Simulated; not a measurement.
# Bands by layer and vacuum level of the (100) face of fcc Au (6-atom slab), part 2 of 2

How far below the vacuum do the levels of the (100) face of fcc Au (6-atom slab) lie, and where along the normal do they sit? Spin–orbit coupling is left out of the bands unless a step names it.

DFT, PBEsol, plane-wave PAW, scalar-relativistic; PAW set soft_1.

So far, work function, upper face (eV): step 3 (relaxation) 5.17.

## 4. Layer-resolved bands, DOS and potential

This is the main run. States are solved along the surface zone's path and weighed by where they lie along the normal, since photoemission sees the top layers.

input.yaml reads:

```yaml
crystal:
  lattice:
    - [2.8779245994, 0.0, 0.0]
    - [-2.8779245994, 2.8779245994, 0.0]
    - [0.0, 0.0, 26.175]
  atoms:
    - { symbol: Au, position: [1.0, 1.0, 0.6943001295] }
    - { symbol: Au, position: [1.0, 0.5, 0.6171656599] }
    - { symbol: Au, position: [1.0, 1.0, 0.53887297] }
    - { symbol: Au, position: [1.0, 0.5, 0.46112703] }
    - { symbol: Au, position: [1.0, 1.0, 0.3828343401] }
    - { symbol: Au, position: [1.0, 0.5, 0.3056998705] }
kpoints:
  mp_grid: { grid: [18, 18, 1] }
scf:
  occupations: { method: fermi_dirac, width: 0.05 }
  n_extra_bands: 8
hamiltonian:
  xc: pbesol
  pseudopotentials: { kind: paw, paw: { folder: soft_1 }, xc_functional: pbe }
output:
  forces: true
  write_potential: true
  volumetric_format: []
  dos:
    projected: true
    de: 0.05
    e_range: [-30, 12]
    method: { smearing: { sigma: 0.15, scheme: gaussian } }
  eigenstates:
    kpoints:
      - [0.5, 0.0, 0.0]
      - [0.45833333, 0.0, 0.0]
      - [0.41666667, 0.0, 0.0]
      - [0.375, 0.0, 0.0]
      - [0.33333333, 0.0, 0.0]
      - [0.29166667, 0.0, 0.0]
      # [... 29 more points ...]
      - [0.05555556, 0.05555556, 0.0]
      - [0.02777778, 0.02777778, 0.0]
    e_range: [-8.0, 4.0]
    unfold:
      supercell_matrix: [[1, 0, 0], [0, 1, 0], [0, 0, 1]]
      layers:
        axis: 3
        edges: [0.152883, 0.42198, 0.42208, 0.577919, 0.578019, 0.847117]
```

Command:

```
$ dft run input.yaml --threads 8 --pin off --max-ram 22528MiB --backend cpu --events-out ev --progress --plain --runs-dir out
```

Numbers of over 12 decimals in the logs are rounded to 6 here.

The log of the run:

```text
[...]
Crystal: 6 atoms, lattice volume = 216.793 Å³
Basis set: ecut = 420 eV, 4211 PW (Γ), exchange–correlation on 40×60×360 points (8 copies of the dense FFT grid, shifted against one another)
Bands: 65, of which v1, the nominal top of the filled ones, is band 57 counted from 1 (56 counted from 0)
Symmetry: 16 space group operations
[...]
k-points: 55 of 324
[...]
SCF iter   1: F=—  HF=-78053.682215 eV  |F-HF|=—  |Δ(HF+E_count)|=         —  Δρ=5.04e-2  dr2=7.06e0  ethr=3.10e-3  ⟨swp⟩=7.2  Hψ=14111  notcnv=0  defer=9
[...]
SCF iter   9: F=-78051.824273 eV  HF=-78051.824273 eV  |F-HF|=1.15e-8  |Δ(HF+E_count)|=   1.02e-7  Δρ=2.86e-6  dr2=1.44e-8  ethr=8.77e-11  ⟨swp⟩=19.1  Hψ=29818  notcnv=0
SCF 1 converged in 9 iterations: F = -78051.824273 eV  dr2 = 1.44e-8
[...]
WARN: The output density's exchange-correlation potential varies sharply where the density is thin. Do not read a vacuum level from v_tot or v_xc, or from such a field of the output density. On a cell that repeats whose density bears no net charge and no dipole along the vacuum's axis use v_es (v_loc + v_h of the components); under efield.dipole_correction with no amplitude use v_es + v_field, which holds any externa [...]
SCF converged after 9 iterations
Free energy (F): -78051.824273 eV
[...]
Internal energy: -78051.810002 eV  (E = F + TS)
E sigma→0 (E₀):  -78051.817137 eV
Entropy (-TS):   -0.014271 eV (-2.378 meV/atom)
Fermi energy:    6.823938 eV
[...]
--- Forces (eV/Å), atoms counted from 1 ---
  atom   1  Au     0.00000000    -0.00000000    -0.00195319
  atom   2  Au     0.00000000    -0.00000000     0.01379584
  atom   3  Au     0.00000000     0.00000000     0.06544849
  atom   4  Au     0.00000000     0.00000000    -0.06544849
  atom   5  Au     0.00000000    -0.00000000    -0.01379584
  atom   6  Au     0.00000000    -0.00000000     0.00195319
  max |Σ_I F_I| component: 1.52e-17 eV/Å
--- Band table (eV; the first three rows and the last of 55) ---
  k-point 0: bands = [... 53 lower, 4.8403, 4.8647, 4.9942, 5.0216, 5.1794, 5.1794, 7.0381, 8.0834, ... 4 higher]
  k-point 1: bands = [... 53 lower, 4.7998, 4.9253, 4.9388, 4.9806, 5.1925, 5.3379, 7.2133, 8.3124, ... 4 higher]
  k-point 2: bands = [... 53 lower, 4.6931, 4.8458, 4.8706, 5.0250, 5.1898, 5.7739, 7.6468, 8.8908, ... 4 higher]
  k-point 54: bands = [... 53 lower, 5.7689, 8.5279, 8.5279, 10.1116, 10.1116, 11.8173, 11.8173, 11.9470, ... 4 higher]
```

Elapsed: 7.7 s, on 8 threads of AMD EPYC 7B13 (Zen 3), shared host; peak memory 1.3 GiB; 58 s of CPU time.

Numbers from this step:

```
free energy                                    : -78051.8243 eV
energy at zero smearing                        : -78051.8171 eV
smearing term TS                               : 0.01427 eV
Fermi energy                                   : 6.824 eV
zero of energy                                 : Fermi level
share of occupied states in no projected shell : 0.0137 of the occupied states in the window
DOS at the Fermi level                         : 1.780 states/eV/cell
work function, upper face                      : 5.192 eV
work function, lower face                      : 5.192 eV
```

A(k,E), total over k along the path and E. Zero: Fermi level.

Values in eV⁻¹, 12 rows by 16 columns, each cell a mean:
```
0.9 0.8 0.6 0.8 0.9 0.6 1.0 1.2 1.1 0.9 1.6 0.6 0.7 0.9 0.6 1.0
0.6 1.0 0.9 0.7 0.9 0.6 1.6 2.3 0.9 1.1 1.3 0.9 0.7 0.9 0.6 1.6
0.9 1.0 0.9 0.9 0.7 0.8 2.1 3.1 1.2 1.2 1.2 0.9 0.9 0.7 0.8 2.1
4.1 2.0 1.9 2.2 2.4 1.8 2.1 1.6 2.3 1.8 1.7 1.8 2.2 2.4 1.8 2.1
7.9 5.5 4.0 6.3 7.0 5.5 6.4 5.6 5.4 5.7 5.6 4.8 6.2 7.0 5.5 6.4
5.2 8.3 6.0 6.8 6.9 6.1 4.5 4.4 5.6 7.6 4.6 6.0 6.8 6.9 6.1 4.5
2.2 4.3 8.0 6.4 6.3 6.4 5.3 5.2 5.7 4.4 6.1 6.8 6.4 6.3 6.4 5.3
2.5 3.8 5.7 6.3 5.7 8.5 8.3 7.6 5.6 4.1 5.6 7.1 6.4 5.7 8.5 8.3
3.2 4.9 6.1 3.5 3.5 4.5 5.3 6.0 5.7 4.7 5.4 5.8 3.6 3.5 4.5 5.3
4.8 6.3 5.4 3.4 2.7 3.3 2.7 2.9 5.1 6.1 4.9 4.4 3.3 2.7 3.3 2.7
5.5 3.4 2.0 3.7 4.1 2.6 2.7 3.0 3.5 3.7 3.9 2.4 3.6 4.1 2.6 2.7
1.3 0.7 1.3 1.6 1.8 1.7 2.4 1.9 0.6 0.6 0.6 1.5 1.6 1.8 1.7 2.4
```
Columns: k along the path (Å⁻¹) from 0 to 6.17 (not evenly spaced); rows upwards: E (eV) from -7.7 to 1.40.

A(k,E), top over k along the path and E. Zero: Fermi level.

Values in eV⁻¹, 12 rows by 16 columns, each cell a mean:
```
0.30 0.27 0.22 0.32 0.37 0.21 0.37 0.45 0.37 0.30 0.58 0.20 0.30 0.37 0.21 0.37
0.19 0.35 0.29 0.27 0.37 0.23 0.59 0.86 0.32 0.38 0.40 0.29 0.26 0.37 0.23 0.59
0.33 0.36 0.31 0.29 0.24 0.28 0.68 1.01 0.41 0.43 0.40 0.30 0.29 0.24 0.28 0.68
1.52 0.70 0.65 0.77 0.84 0.67 0.75 0.53 0.80 0.61 0.60 0.63 0.76 0.84 0.67 0.75
2.58 1.94 1.51 2.47 2.69 2.07 2.35 1.98 1.78 1.96 1.85 1.78 2.45 2.69 2.07 2.35
1.78 2.99 2.21 2.22 2.25 2.10 1.45 1.56 2.18 2.87 1.83 2.14 2.23 2.25 2.10 1.45
0.75 1.38 2.70 2.12 2.05 2.35 1.92 1.80 1.98 1.34 2.19 2.44 2.12 2.05 2.35 1.92
0.79 1.31 1.98 2.01 1.79 2.61 2.79 2.64 1.80 1.30 1.66 2.29 2.03 1.79 2.61 2.79
1.15 1.71 1.96 1.09 1.10 1.32 1.45 1.67 1.92 1.67 1.87 1.78 1.12 1.10 1.32 1.45
1.81 2.01 1.59 1.23 0.95 1.15 0.97 1.00 1.63 2.01 1.64 1.41 1.20 0.95 1.15 0.97
1.47 0.85 0.61 1.14 1.38 0.80 0.92 1.01 0.89 0.88 0.95 0.71 1.13 1.38 0.80 0.92
0.31 0.17 0.41 0.45 0.48 0.54 0.59 0.46 0.17 0.15 0.16 0.45 0.45 0.48 0.54 0.59
```
Columns: k along the path (Å⁻¹) from 0 to 6.17 (not evenly spaced); rows upwards: E (eV) from -7.7 to 1.40.

A(k,E), middle over k along the path and E. Zero: Fermi level.

Ten even steps from '0' (0.09 eV⁻¹) to '9' (3.79 eV⁻¹), each cell a mean:
```
000000000000000100110000000000
000000000000001000010000000000
000000000000001000110000000000
000000000000221000000000000002
000000000000241000100000000003
000000100000112000010001000001
211111111011101111001011110111
852222233223222322442222332232
685222344334455544545323443344
246334555444443245223335554444
445645667643332245222466676433
123775666543334354433456665433
112365454434334432444444544443
222236645697555543565676457965
112445555699997642247755556899
123554322445777543345653234467
233583222222223433234532222222
235754211221222355434332112212
457424322311111467873233223111
774212333322223433334223333222
321111232113444100001112321134
000010111012110000000101110121
```
Columns: k along the path (Å⁻¹) from 0 to 6.17 (not evenly spaced); rows upwards: E (eV) from -7.7 to 1.40.

Peaks of A(k,E) at the labelled points: for each region the eleven nearest the zero at most, each over 6 % of that point's highest, and the highest may be left out; weight and spread sum the levels within three half widths or 0.3 eV, so near peaks share levels. Peaks of the spectral function, the first 40 of 146 rows:

```tsv
point	weight on	E (eV)	A (1/eV)	weight near the peak	rms spread of levels (eV)
(½,0)	total	-6.48	6.403	8	0.313
(½,0)	total	-6.08	5.358	8	0.385
(½,0)	total	-5.58	5.019	6	0.332
(½,0)	total	-5.28	4.668	4	0.17
(½,0)	total	-4.16	3.763	2	0
(½,0)	total	-2.96	7.261	4	0
(½,0)	total	-1.96	8.731	10	0.292
(½,0)	total	-1.58	8.401	10	0.34
(½,0)	total	-1.08	4.57	6	0.243
(½,0)	top	-6.08	2.015	2.78	0.373
(½,0)	top	-5.58	2.005	2.368	0.325
(½,0)	top	-5.3	1.687	1.552	0.169
(½,0)	top	-4.16	1.185	0.618	0
(½,0)	top	-2.96	2.429	1.323	0
(½,0)	top	-2.3	2.301	2.173	0.181
(½,0)	top	-1.98	2.788	3.173	0.308
(½,0)	top	-1.56	2.337	3.264	0.381
(½,0)	top	-1.06	1.99	2	0.247
(½,0)	middle	-6.88	2.735	2.988	0.2
(½,0)	middle	-6.62	3.073	3.355	0.273
(½,0)	middle	-5.26	1.306	0.896	0.158
(½,0)	middle	-4.16	1.392	0.763	0
(½,0)	middle	-2.96	2.402	1.353	0
(½,0)	middle	-1.94	3.19	3.654	0.227
(½,0)	middle	-1.6	3.786	3.47	0.191
Γ	total	-6.56	5.603	5	0.244
Γ	total	-5.86	2.762	3	0.42
Γ	total	-5.28	2.903	4	0.45
Γ	total	-4.58	5.92	6	0.291
Γ	total	-4.06	5.451	6	0.35
Γ	total	-3.44	7.185	7	0.234
Γ	total	-3.16	7.404	10	0.362
Γ	total	-2.7	7.418	8	0.325
Γ	total	-1.92	9.403	9	0.255
Γ	total	0.22	1.858	1	0
Γ	total	1.26	1.757	1	0
Γ	top	-6.54	2.14	1.639	0.177
Γ	top	-5.88	0.948	0.992	0.403
Γ	top	-4.72	1.733	1.431	0.251
Γ	top	-4.06	1.94	1.661	0.305
```

The DOS has structure finer than the step of the table below, so its rows give means over 1 eV, whole bins alone (the curve runs from -11.5 to 5.58 eV). Peaks (eV: height): total -5.9: 11.2, -4.3: 16.8, -3.3: 14.0, -2.0: 16.8; Au 5d -5.9: 9.92, -4.3: 16.0, -3.3: 13.3, -2.0: 16.2; Au 6s -6.5: 1.63, 0.8: 0.933, 2.0: 0.961, 2.8: 1.68; Au 6p* 4.6: 2.04, 5.3: 2.72.

* holds the states left over by the projection beside any projected weight of its own. Table of DOS by E, zero at the Fermi level; means over each step; values in states/eV/cell:

```tsv
E (eV)	total	Au 5d	Au 6s	Au 6p*
-11	0	0	0	0
-10	0.0542	1.3e-4	0.0537	3.5e-4
-9	0.407	0.00851	0.394	0.00447
-8	0.867	0.109	0.745	0.0125
-7	4.28	2.76	1.48	0.0359
-6	8.95	7.81	1.05	0.0865
-5	10.8	10.2	0.390	0.149
-4	12.7	12.1	0.456	0.204
-3	12.6	12.1	0.377	0.144
-2	12.5	11.9	0.483	0.0912
-1	2.07	1.23	0.705	0.136
0	1.74	0.560	0.827	0.352
1	1.80	0.362	0.890	0.544
2	1.78	0.227	0.840	0.715
3	2.31	0.230	1.25	0.832
4	1.67	0.0929	0.508	1.07
5	2.68	0.0875	0.472	2.12
```

This run's widths, added to any smearing of the DOS itself: Gaussian 0.1 eV, Lorentzian 0.1 eV plus 0.08 an eV of depth. The intensity by binding energy, zero at the Fermi level; values in % of the maximum within 13 eV:

```tsv
binding energy (eV)	21.2 eV	40.8 eV	150 eV	1486.7 eV	5950 eV
-1.0	1.36	1.26	1.34	1.39	1.42
-0.5	1.86	1.72	1.85	1.91	1.96
0.0	4.79	4.16	5.19	5.24	5.89
0.5	8.32	7.26	8.97	9.05	10.1
1.0	14.4	13.5	15.2	14.9	15.8
1.5	38.9	37.1	39.1	39.2	39.7
2.0	98.1	93.0	96.5	98.5	98.7
2.5	97.3	99.8	99.8	93.0	91.5
3.0	88.1	89.1	89.5	85.5	84.7
3.5	89.6	90.6	90.9	87.2	86.5
4.0	81.2	76.8	79.5	81.9	82.3
4.5	78.5	67.0	72.8	84.2	86.5
5.0	64.7	53.6	59.3	70.1	72.3
5.5	52.3	41.8	47.6	57.3	59.4
6.0	45.8	33.4	40.8	52.3	55.3
6.5	31.6	20.4	26.9	38.4	41.9
7.0	16.5	10.2	14.2	20.9	23.6
7.5	7.79	5.03	7.22	9.92	11.6
8.0	4.11	2.84	4.08	5.20	6.28
8.5	2.58	1.86	2.69	3.27	4.05
9.0	1.80	1.33	1.87	2.25	2.78
9.5	1.33	1.02	1.35	1.63	1.97
10.0	1.04	0.808	1.01	1.22	1.40
10.5	0.838	0.664	0.802	0.960	1.06
11.0	0.695	0.557	0.661	0.786	0.858
11.5	-	0.475	0.557	0.660	0.713
```

Maxima picked by a test of local sharpness, so broad peaks and shoulders can be missing; peaks within 0.45 eV of a curve's cut are left out. Valence peaks, by row:

```tsv
photon energy (eV)	binding energy (eV)	height (% of the maximum within 13 eV)	main shell	its share (%)
21.2	4.25	86.26	Au 5d	99.76
21.2	3.35	92.25	Au 5d	99.8
21.2	2.5	97.48	Au 5d	99.84
21.2	2.1	100	Au 5d	99.83
40.8	4.15	78.29	Au 5d	99.97
40.8	3.35	93.39	Au 5d	99.97
40.8	2.5	100	Au 5d	99.98
150	4.2	82.51	Au 5d	99
150	3.35	93.66	Au 5d	99.12
150	2.5	100	Au 5d	99.15
150	2.1	99.15	Au 5d	98.96
1487	4.3	89.85	Au 5d	99.44
1487	3.35	89.68	Au 5d	99.52
1487	2.05	100	Au 5d	99.53
5950	4.3	91.52	Au 5d	98.69
5950	3.35	88.88	Au 5d	98.88
5950	2.05	100	Au 5d	98.94
```

The planar mean, electrostatic potential oscillates, so the rows of the table below give means over windows of 2.04 Å about each position, cut where the curve ends. Its maxima inside the range that stand out by 2 % of the span (Å: eV): 9.0: -1.61, 11.1: -1.46, 13.1: -1.64, 15.1: -1.46, 17.2: -1.61. Its minima: 8.0: -13.6, 10.0: -14.0, 12.1: -14.0, 14.1: -14.0, 16.1: -14.0, 18.2: -13.6.

From the Fermi level. Table of planar mean, electrostatic potential by z; means over each step:

z (Å), planar mean, electrostatic potential (eV) and a bar from the least value:
```
     1.02        5.2 ##############################
     3.06        5.2 ##############################
     5.10        5.1 ##############################
     7.14       -3.0 ############
     9.18       -8.5 
    11.22       -8.4 
    13.26       -8.5 
    15.30       -8.4 
    17.34       -8.4 
    19.38        0.1 ###################
    21.42        5.2 ##############################
    23.46        5.2 ##############################
    25.50        5.2 ##############################
```

Shapes are the site's partial DOS without matrix elements, which overweights lines from ligand s bands. Table of intensity, Au L-beta5 by emission energy less the core level's binding energy, zero at the Fermi level; read off at these points:

```tsv
emission energy less the core level's binding energy (eV)	intensity, Au L-beta5 (% of the unpolarised maximum)
-11.50	17.0
-11.00	19.3
-10.50	22.0
-10.00	25.4
-9.50	29.4
-9.00	34.1
-8.50	39.8
-8.00	46.5
-7.50	54.0
-7.00	62.2
-6.50	70.6
-6.00	78.9
-5.50	86.4
-5.00	92.6
-4.50	97.2
-4.00	99.6
-3.72	100.0
-3.50	99.8
-3.00	97.4
-2.50	92.6
-2.00	85.7
-1.50	77.1
-1.00	67.8
-0.50	58.5
0.00	50.0
0.50	42.6
1.00	36.2
```

Sums over each group's atoms; left-over states aren't shared out by site. Site centres, by row:

```tsv
group	element	shell	occupied states	centre of occupied part (eV)	centre up to the window's top (eV)
layer 1	Au	6s	1.143	-4.109	-1.634
layer 1	Au	5d	9.764	-3.488	-3.381
layer 2	Au	6s	1.054	-5.638	-2.259
layer 2	Au	5d	9.737	-4.087	-3.962
layer 3	Au	6s	1.069	-5.629	-2.164
layer 3	Au	5d	9.727	-4.139	-4.003
middle	Au	6s	1.069	-5.629	-2.164
middle	Au	5d	9.727	-4.139	-4.003
other layers	Au	6s	2.198	-4.843	-1.941
other layers	Au	5d	19.5	-3.787	-3.671
```

The spectra weight each projected shell by its atomic cross section (Dirac–Hartree–Slater) and angular factor, for unpolarised light with the analyser at 60° from the beam. Broadening, on top of any smearing of the DOS itself: a Gaussian of 0.1 eV and a Lorentzian of 0.1 eV plus 0.08 times the binding energy (full widths), Fermi edge at 300 K. Each atom is damped by exp[−depth/(λ cos θ)], θ = 75° from the normal, λ from the universal curve. Curves are cut 10 eV under the photon energy, above any shell that the free atom's threshold puts out of reach, or at the lower edge of the window: 11.2 eV at 21.2 eV, 11.6 eV at 40.8 eV, 11.6 eV at 150 eV, 11.6 eV at 1486.7 eV and 11.6 eV at 5950 eV. A star in tables and legends marks shells that hold the states left over by the projection (1.4 % of the filled ones), a stand-in for orbitals that the files don't project on. Dipole terms alone, which is rough above 3 keV; no background, satellites or final-state effects.

Share of each shell in the spectrum's area (%), by photon energy:

```tsv
shell	21.2 eV	40.8 eV	150 eV	1486.7 eV	5950 eV
Au 6s	0.3	0.0	2.4	1.3	3.0
Au 5d	99.6	99.9	97.5	98.7	96.8
```

Cross sections used, in Mb an electron:

```tsv
shell	21.2 eV	40.8 eV	150 eV	1486.7 eV	5950 eV
Au 6s	0.081	0.013	0.0060	2.8e-4	2.6e-5
Au 5d	3.0	3.4	0.027	0.0024	9.5e-5
```

Regions along c: top from 15.1 to 22.2 Å, middle from 11.0 to 15.1 Å.

States with weight above 0.08 nearest the zero at (½,0) of the zone, within the window kept, -7.9 to 1.4 eV (levels that the program groups as degenerate share a row):

```tsv
E (eV)	weight, total	weight, top	weight, middle
-5.25	2.00	0.69	0.62
-4.17	2.00	0.62	0.76
-2.96	2.00	0.46	1.07
-2.96	2.00	0.86	0.28
-2.34	2.00	0.91	0.18
-2.00	2.00	0.64	0.71
-1.95	2.00	0.62	0.76
-1.59	2.00	0.00	2.00
-1.55	2.00	1.00	0.00
-1.05	2.00	1.00	0.00
```

States with weight above 0.08 nearest the zero at Γ of the zone, within the window kept, -7.9 to 1.4 eV (levels that the program groups as degenerate share a row):

```tsv
E (eV)	weight, total	weight, top	weight, middle
-2.67	2.00	0.55	0.90
-2.50	1.00	0.35	0.30
-2.18	1.00	0.15	0.69
-1.98	2.00	0.94	0.13
-1.96	1.00	0.35	0.31
-1.83	1.00	0.49	0.02
-1.80	1.00	0.45	0.10
-1.65	2.00	0.64	0.73
0.21	1.00	0.44	0.12
1.26	1.00	0.39	0.22
```

States with weight above 0.08 nearest the zero at (0,½) of the zone, within the window kept, -7.9 to 1.4 eV (levels that the program groups as degenerate share a row):

```tsv
E (eV)	weight, total	weight, top	weight, middle
-4.15	2.00	0.80	0.39
-3.56	2.00	0.75	0.51
-3.23	2.00	0.79	0.42
-2.71	2.00	0.47	1.06
-2.15	2.00	0.90	0.20
-2.13	2.00	0.63	0.73
-1.91	2.00	0.71	0.59
-0.50	2.00	0.49	1.03
-0.14	2.00	0.57	0.86
0.14	2.00	0.99	0.01
```

States with weight above 0.08 nearest the zero at (½,½) of the zone, within the window kept, -7.9 to 1.4 eV (levels that the program groups as degenerate share a row):

```tsv
E (eV)	weight, total	weight, top	weight, middle
-4.15	2.00	0.80	0.39
-3.56	2.00	0.75	0.51
-3.23	2.00	0.79	0.42
-2.71	2.00	0.47	1.06
-2.15	2.00	0.90	0.20
-2.13	2.00	0.63	0.73
-1.91	2.00	0.71	0.59
-0.50	2.00	0.49	1.03
-0.14	2.00	0.57	0.86
0.14	2.00	0.99	0.01
```

The largest force component on a free atom is 0.014 eV/Å, so the atoms are at rest for these settings too. At the Fermi level the DOS is 1.78 states/eV a cell.

## 5. What came out

| Quantity | Value |
| --- | --- |
| work function | 5.19 eV |
| states held at the top | 0.14 eV at (0,½) (50 % on each face); -1.05 eV at (½,0) (50 % on each face); -1.55 eV at (½,0) (50 % on each face); -1.83 eV at Γ (49 % on each face) |
| Au 5d centre of the filled part above −10 eV, from the plotted curve, layer 1 | -3.49 eV |
| Au 5d centre of the filled part above −10 eV, from the plotted curve, layer 3 | -4.14 eV |
| Au 5d centre of the filled part above −10 eV, from the plotted curve, middle | -4.14 eV |

In words: The Fermi level of the (100) face of fcc Au (6-atom slab) lies 5.19 eV below the vacuum. 4 levels of weight over 0.3 between −3.0 and 1.4 eV at the labelled points keep to the outer layers (over 36 % in the top region, under 6 % in the middle), as surface states do (in so thin a slab a quantum-well level with a node in the middle can look the same); of these the nearest to the zero is at 0.14 eV ((0,½)), an empty state that only inverse or two-photon photoemission would see. At 21.2 eV the valence spectrum has its highest listed peaks within 10.8 eV at 2.1 eV (Au 5d), 2.5 eV (Au 5d), 3.4 eV (Au 5d) and 4.2 eV (Au 5d). At 1486.7 eV the valence spectrum has its highest listed peaks within 11.2 eV at 2.0 eV (Au 5d), 3.4 eV (Au 5d) and 4.3 eV (Au 5d). The shell named is the one with most of the intensity, cross sections included, not always the one with most states there. Small or evenly spaced maxima in the DOS and spectra can be ripples of the k-mesh or the slab's few quantum-well levels. Spin–orbit coupling is left out, which matters for the heavy atoms here. The slab's own atoms span 10.2 Å, so bulk bands appear as a few quantum-well levels, and states of the two faces can mix.

[Logs are printed without paths, hosts, clocks, repeated set-up lines and the standing remarks that a program may print on its own settings, such as how far it seeks lower states.]

[Hosts, paths, dates, database ids (printed as entryN), source tags and the programs' standing remarks are cut or masked in the printed files.]

[Maps of the electrostatic potential energy from the program leave out the sawtooth potential of an applied field or a dipole correction, so their vacuum need not be flat; work functions include it.]
